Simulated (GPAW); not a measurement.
**Energy-loss spectra of AlN at finite momentum**

Wanted: the plasmon energy of AlN and how it moves with q.

Calculated with GPAW 26.7.0; DFT, PBE, plane-wave PAW (GPAW data sets), scalar-relativistic, RPA, finite momentum transfer.

### Step 1. Starting point

Symmetry: F-43m, No. 216, cubic system. The conventional cell has a = 4.368 Å, b = 4.368 Å, c = 4.368 Å, α = 90.00°, β = 90.00°, γ = 90.00°. Al has 4 N at 1.89 Å nearest. N has 4 Al at 1.89 Å nearest. Farther neighbours and most contacts between anions are not listed.

Coordinates:

```cif
data_structure
_symmetry_space_group_name_H-M 'F-43m'
_symmetry_Int_Tables_number 216
_cell_length_a 4.3680
_cell_length_b 4.3680
_cell_length_c 4.3680
_cell_angle_alpha 90.000
_cell_angle_beta 90.000
_cell_angle_gamma 90.000
_cell_volume 83.34
loop_
_atom_site_label
_atom_site_type_symbol
_atom_site_symmetry_multiplicity
_atom_site_Wyckoff_symbol
_atom_site_fract_x
_atom_site_fract_y
_atom_site_fract_z
_atom_site_occupancy
Al1 Al 4 a 0.00000 0.00000 0.00000 1
N1 N 4 d 0.25000 0.25000 0.75000 1
```

### Step 2. Ground state

The self-consistent density comes first; it also tells whether there is a gap, which decides the occupations and the need for a Drude term.

This step: DFT, PBE, plane-wave PAW (GPAW data sets), scalar-relativistic, ground state (GPAW 26.7.0).

Contents of gs.py:

```python
from ase import Atoms
from ase.dft.bandgap import bandgap
from gpaw import GPAW, PW, FermiDirac

atoms = Atoms(['Al', 'N'],
              cell=[[0.000000000000, 2.183993559600, 2.183993559600],
                    [2.183993559600, 0.000000000000, 2.183993559600],
                    [2.183993559600, 2.183993559600, 0.000000000000]],
              scaled_positions=[[0.000000000000, 0.000000000000, 0.000000000000],
                                [0.250000000000, 0.250000000000, 0.250000000000]],
              pbc=[True, True, True])
atoms.calc = GPAW(mode=PW(500), xc='PBE', kpts={'size': (10, 10, 10), 'gamma': True},
                  occupations=FermiDirac(0.05), maxiter=150, txt='gs.txt')
print('energy (eV)', atoms.get_potential_energy())
print('Fermi level (eV)', atoms.calc.get_fermi_level())
print('valence electrons', atoms.calc.get_number_of_electrons())
print('gap (eV)', bandgap(atoms.calc, output=None)[0])
print('direct gap (eV)', bandgap(atoms.calc, direct=True, output=None)[0])
atoms.calc.write('gs.gpw')
```

Run with:

```bash
> OMP_NUM_THREADS=1 python gs.py
```

Numbers of over 12 decimals in the logs are rounded to 6 here.

What it wrote:

```text
__  _  _
 | _ |_)|_||  |
 |__||  | ||/\| - 26.7.0

Versions:
  Python: 3.12.14
  ASE:    3.29.0
  Numpy:  2.5.5
  Scipy:  1.18.1
  Libxc:  7.0.0

Input parameters:
  mode=PW(ecut=500.0),
  kpts=MonkhorstPack(size=(10, 10, 10), gamma=True),
  maxiter=150,
  occupations=Occupations(name='fermi-dirac', width=0.05, fixmagmom=False),
  xc=XC(name='PBE')

Diagonalizing LCAO Hamiltonian
Converting LCAO to pw mode

[...]
|          6 |        18.554 |     0.000 |
|          7 |        18.554 |     0.000 |

Gap: 3.278 eV
Transition (v -> c):
  (s=0, k=0, n=3, [0.00, 0.00, 0.00]) -> (s=0, k=41, n=4, [0.50, 0.50, 0.00])
Direct/indirect transitions are different
Direct gap: 4.111 eV
Transition at: (s=0, k=0, n=3, [0.00, 0.00, 0.00])

--- standard output ---
energy (eV) -14.212536
Fermi level (eV) 6.986131
valence electrons 8.0
gap (eV) 3.278037
direct gap (eV) 4.110777
[key lines of the parts left out:]
Converged in 8 steps
Free energy:     -14.212536
dipole moment: (-8.615156, -8.615156, -8.615156)  # |e|*Ang
```

The job ended after 4.7 s (1 thread of Arm Neoverse V1, shared host; peak memory 0.12 GiB).

Read-outs, printed or worked out from the files:

* energy: -14.21 eV
* Fermi energy: 6.986 eV
* gap on the k-mesh: 3.278 eV
* direct gap on the mesh: 4.111 eV
* electrons: 8

There is a gap, 3.28 eV on this mesh (points off the mesh can give less).

### Step 3. Bands for the response

At the fixed density, many empty bands are solved on the mesh of the response, since the spectrum sums over them.

This step: DFT, PBE, plane-wave PAW (GPAW data sets), scalar-relativistic, bands at fixed density (GPAW 26.7.0).

Contents of nscf.py:

```python
from ase.dft.bandgap import bandgap
from gpaw import GPAW, FermiDirac

calc = GPAW('gs.gpw').fixed_density(kpts={'size': (18, 18, 18), 'gamma': True}, nbands=30, convergence={'bands': 24},
                                    occupations=FermiDirac(0.001), txt='nscf.txt')
print('gap (eV)', bandgap(calc, output=None)[0])
print('direct gap (eV)', bandgap(calc, direct=True, output=None)[0])
print('top band over the Fermi level (eV)', min(calc.get_eigenvalues(kpt=k)[23] for k in range(len(calc.get_ibz_k_points()))) - calc.get_fermi_level())
calc.write('full.gpw', mode='all')
```

Run with:

```bash
> OMP_NUM_THREADS=1 python nscf.py
```

What it wrote:

```text
Diagonalizing LCAO Hamiltonian
Converting LCAO to pw mode
convergence criteria:
- Maximum integral of absolute [eigenst]ate change: 4e-08 eV^2 / valence electron
maximum number of iterations: 150

SCF iterations
|iter     |      energy | eigst |  dens |
|iter:   1||             | +3.46 |       |
|iter:   2||             | +1.79 |       |
|iter:   3||             | -0.50 |       |
[...]
|iter:   7||             | -6.11 |       |
|iter:   8||             | -6.93 |       |
|iter:   9||             | -7.60c|       |
SCF steps: 9
  __  _  _
 | _ |_)|_||  |
 |__||  | ||/\| - 26.7.0

Versions:
  Python: 3.12.14
  ASE:    3.29.0
  Numpy:  2.5.5
  Scipy:  1.18.1
  Libxc:  7.0.0

Input parameters:
  mode=PW(ecut=500.0),
  convergence={'bands': 24},
  gpts=array([16, 16, 16]),
  kpts=MonkhorstPack(size=(18, 18, 18), gamma=True),
  maxiter=150,
  nbands=30,
  occupations=Occupations(name='fermi-dirac', width=0.001, fixmagmom=False),
  parallel={},
  xc=XC(name='PBE')

--- standard output ---
gap (eV) 3.278037
direct gap (eV) 4.110777
top band over the Fermi level (eV) 43.488585
```

The job ended after 44 s (1 thread; peak memory 0.2 GiB).

### Step 4. Loss at finite momentum

At finite momentum transfer the loss function −Im 1/ε shows plasmons and single-particle transitions.

This step: DFT, PBE, plane-wave PAW (GPAW data sets), scalar-relativistic, RPA, finite momentum transfer (GPAW 26.7.0).

Contents of eels.py:

```python
import numpy as np
from gpaw.response.df import DielectricFunction

df = DielectricFunction('full.gpw', frequencies={'type': 'nonlinear', 'domega0': 0.03, 'omega2': 8},
                        ecut=60,
                        eta=0.2,
                        nbands=24,
                        txt='df.txt')
for i, q_c in enumerate([[0.0555555556, 0.0000000000, 0.0000000000], [0.1111111111, 0.0000000000, 0.0000000000], [0.1666666667, 0.0000000000, 0.0000000000], [0.2222222222, 0.0000000000, 0.0000000000], [0.3333333333, 0.0000000000, 0.0000000000], [0.3888888889, 0.0000000000, 0.0000000000]]):
    df.get_eels_spectrum(xc='RPA', q_c=np.array(q_c), filename=f'eels_{i}.csv')
```

Run with:

```bash
> OMP_NUM_THREADS=1 python eels.py
```

What it wrote:

```text
Using integrator: PointIntegrator
NonLinearFrequencyDescriptor(from 0.000 to 70.275 eV, 506 points)
Nonperiodic BCs:  [False False False]
Using integrator: PointIntegrator
NonLinearFrequencyDescriptor(from 0.000 to 70.275 eV, 506 points)
Nonperiodic BCs:  [False False False]

Calculating chi0 body with:
    Ground state adapter containing:
    Number of spins: 1
    Number of kpoints: 5832
    Number of irreducible kpoints: 195
    Number of completely occupied states: 4
    Number of partially occupied states: 4

    Linear response parametrization:
    q_c: [0.0555555556, 0.0, 0.0]
    Number of frequency points: 506
    Planewave cutoff: 60.0
    Number of bands: 24
    Number of planewaves: 18
    Broadening (eta): 0.2

Integrating chi0 body.

Symmetries of q_c:
    Direct symmetries (Uq -> q): 6
    Indirect symmetries (TUq -> q): 0
In total 6 allowed symmetries.

1140 groups of equivalent kpoints. 80.452675% reduction.

Integral kind: spectral function
```

It took 63 s on 1 thread; peak memory 0.21 GiB.

Read-outs, printed or worked out from the files:

- centre of weight of the strongest loss peak in the window: 21.51 eV

The momentum lies along (-0.58, 0.58, 0.58). Table of loss function −Im 1/ε(q,E) by energy loss; read off at these points:

```
energy loss (eV)  q = 0.14 Å⁻¹  q = 0.28 Å⁻¹  q = 0.42 Å⁻¹  q = 0.55 Å⁻¹  q = 0.83 Å⁻¹  q = 0.97 Å⁻¹
             0.0             0             0             0             0             0             0
             1.0       0.00106       0.00101        9.4e-4        8.6e-4        7.0e-4        6.3e-4
             2.0       0.00227       0.00214       0.00198       0.00180       0.00146       0.00131
             3.0       0.00394       0.00363       0.00329       0.00295       0.00236       0.00212
             4.0       0.00812       0.00648       0.00541       0.00467       0.00369       0.00339
             5.0        0.0290        0.0240        0.0134       0.00964       0.00804       0.00728
             6.0        0.0611        0.0563        0.0488        0.0340        0.0169        0.0140
             7.0        0.0925        0.0881        0.0814        0.0719        0.0384        0.0268
             8.0         0.145         0.138         0.130         0.111        0.0723        0.0523
             9.0         0.249         0.230         0.203         0.170         0.116        0.0889
            10.0         0.209         0.198         0.185         0.171         0.163         0.146
            11.0         0.212         0.214         0.221         0.218         0.195         0.184
            12.0         0.236         0.231         0.227         0.229         0.222         0.222
            13.0         0.222         0.222         0.217         0.203         0.190         0.176
            14.0         0.294         0.290         0.282         0.266         0.212         0.191
            15.0         0.304         0.329         0.339         0.336         0.298         0.295
            16.0         0.407         0.394         0.407         0.442         0.492         0.484
            17.0         0.578         0.584         0.574         0.576         0.592         0.590
            18.0         0.761         0.780         0.787         0.748         0.695         0.685
            19.0          1.26          1.24          1.22          1.12         0.931         0.804
            20.0          2.01          1.88          1.73          1.56          1.16         0.957
            21.0          2.67          2.54          2.23          1.94          1.53          1.31
            21.6          2.86          2.64          2.39          2.08          1.55          1.35
            21.8          2.85          2.68          2.42          2.12          1.56          1.36
            22.0          2.78          2.62          2.39          2.13          1.55          1.36
            23.0          2.15          2.14          2.04          1.95          1.45          1.24
            24.0          1.13          1.14          1.18          1.20          1.10         0.964
            25.0          1.13          1.17          1.20          1.20          1.09         0.989
            26.0          1.11          1.12          1.17          1.18          1.07          1.01
            27.0         0.756         0.766         0.813         0.884         0.923         0.866
            28.0         0.658         0.668         0.685         0.726         0.875         0.884
            29.0         0.570         0.588         0.631         0.696         0.808         0.868
            30.0         0.493         0.517         0.556         0.605         0.735         0.812
            31.0         0.411         0.422         0.454         0.505         0.676         0.749
            32.0         0.424         0.432         0.464         0.494         0.645         0.727
            33.0         0.442         0.468         0.513         0.561         0.667         0.727
            34.0         0.458         0.468         0.508         0.543         0.610         0.657
            35.0         0.391         0.411         0.433         0.471         0.573         0.612
            36.0         0.436         0.433         0.441         0.465         0.526         0.560
```

The loss function −Im 1/ε(q,E) (q = 0.14 Å⁻¹) has its highest peak at 21.6 eV.

### Step 5. Loss with ALDA

The adiabatic LDA kernel adds short-range exchange and correlation to the response; in crystals it binds no excitons.

This step: DFT, PBE, plane-wave PAW (GPAW data sets), scalar-relativistic, linear-response TDDFT with the ALDA kernel, finite momentum transfer (GPAW 26.7.0).

eels.py: that of step 4 with these lines changed.

```diff
@@ -9,2 +9,2 @@
 for i, q_c in enumerate([[0.0555555556, 0.0000000000, 0.0000000000], [0.1111111111, 0.0000000000, 0.0000000000], [0.1666666667, 0.0000000000, 0.0000000000], [0.2222222222, 0.0000000000, 0.0000000000], [0.3333333333, 0.0000000000, 0.0000000000], [0.3888888889, 0.0000000000, 0.0000000000]]):
-    df.get_eels_spectrum(xc='RPA', q_c=np.array(q_c), filename=f'eels_{i}.csv')
+    df.get_eels_spectrum(xc='ALDA', q_c=np.array(q_c), filename=f'eels_{i}.csv')
```

Run with:

```bash
> OMP_NUM_THREADS=1 python eels.py
```

What it wrote:

```text
Using integrator: PointIntegrator
NonLinearFrequencyDescriptor(from 0.000 to 70.275 eV, 506 points)
Nonperiodic BCs:  [False False False]
Using integrator: PointIntegrator
NonLinearFrequencyDescriptor(from 0.000 to 70.275 eV, 506 points)
Nonperiodic BCs:  [False False False]

Calculating chi0 body with:
    Ground state adapter containing:
    Number of spins: 1
    Number of kpoints: 5832
    Number of irreducible kpoints: 195
    Number of completely occupied states: 4
    Number of partially occupied states: 4

    Linear response parametrization:
    q_c: [0.0555555556, 0.0, 0.0]
    Number of frequency points: 506
    Planewave cutoff: 60.0
    Number of bands: 24
    Number of planewaves: 18
    Broadening (eta): 0.2

Integrating chi0 body.

Symmetries of q_c:
    Direct symmetries (Uq -> q): 6
    Indirect symmetries (TUq -> q): 0
In total 6 allowed symmetries.

1140 groups of equivalent kpoints. 80.452675% reduction.

Integral kind: spectral function
```

Wall time 66 s (1 thread); peak memory 0.3 GiB.

Read-outs, printed or worked out from the files:

- centre of weight of the strongest loss peak in the window: 21.53 eV

The loss function −Im 1/ε(q,E) has structure finer than the step of the table below, so its rows give means over 2 eV, whole bins alone (the curve runs from 0 to 36 eV). Peaks (eV: height): q = 0.14 Å⁻¹ 21.6: 2.96; q = 0.28 Å⁻¹ 21.8: 2.76; q = 0.42 Å⁻¹ 21.8: 2.47; q = 0.55 Å⁻¹ 21.9: 2.16; q = 0.83 Å⁻¹ 21.1: 1.61.

The momentum lies along (-0.58, 0.58, 0.58). Table of loss function −Im 1/ε(q,E) by energy loss; means over each step:

```
energy loss (eV)  q = 0.14 Å⁻¹  q = 0.28 Å⁻¹  q = 0.42 Å⁻¹  q = 0.55 Å⁻¹  q = 0.83 Å⁻¹  q = 0.97 Å⁻¹
               2       0.00235       0.00223       0.00207       0.00191       0.00161       0.00146
               4        0.0117       0.00888       0.00645       0.00539       0.00453       0.00420
               6        0.0608        0.0574        0.0498        0.0388        0.0206        0.0163
               8         0.168         0.156         0.141         0.124        0.0816        0.0605
              10         0.205         0.206         0.204         0.199         0.188         0.172
              12         0.214         0.214         0.216         0.220         0.230         0.232
              14         0.268         0.274         0.275         0.267         0.235         0.224
              16         0.403         0.409         0.425         0.454         0.515         0.520
              18         0.800         0.815         0.829         0.826         0.790         0.770
              20          2.06          1.96          1.81          1.64          1.29          1.10
              22          2.71          2.57          2.35          2.09          1.56          1.36
              24          1.34          1.37          1.39          1.37          1.21          1.06
              26          1.08          1.09          1.12          1.15          1.07         0.990
              28         0.692         0.707         0.737         0.784         0.915         0.932
              30         0.544         0.576         0.619         0.670         0.794         0.871
              32         0.495         0.506         0.534         0.581         0.705         0.765
              34         0.493         0.512         0.535         0.563         0.634         0.679
```

The centre of weight of the strongest loss peak stays at 21.5 eV, at about the same cost with the bands' step included (this step alone took 66 s, against 63 s).

### Step 6. Results

```
centre of weight of the strongest loss peak in the window (loss at finite momentum, q = 0.14 per Å) : 21.5 eV
centre of weight of the strongest loss peak in the window (loss with ALDA, q = 0.14 per Å)          : 21.5 eV
```

What this shows: The centre of weight of the loss peak changes by under 1 % in “loss with ALDA”. At q = 0.14 Å⁻¹ the loss function has distinct maxima near 21.6 eV and 25.4 eV. Loss at finite momentum: the centre of weight of the main loss peak, taken over the points above half height, moves from 21.5 eV at q = 0.14 Å⁻¹ to 22.7 eV at 0.83 Å⁻¹. Loss with ALDA: the centre of weight of the main loss peak, taken over the points above half height, moves from 21.5 eV at q = 0.14 Å⁻¹ to 21.9 eV at 0.55 Å⁻¹. Heights and fine structure depend on the k-mesh and the broadening typed. The window ends at 36 eV, and stronger loss can lie above it. Excitons are missing, and the PBE gap sets the onset of loss too low as a rule.

[Machine, clock and banner lines and Python warnings are left out of the logs.]

[Logs are printed without paths, hosts, clocks, repeated set-up lines and the standing remarks that a program may print on its own settings, such as how far it seeks lower states.]

[Hosts, paths, dates, database ids (printed as entryN), source tags and the programs' standing remarks are cut or masked in the printed files.]
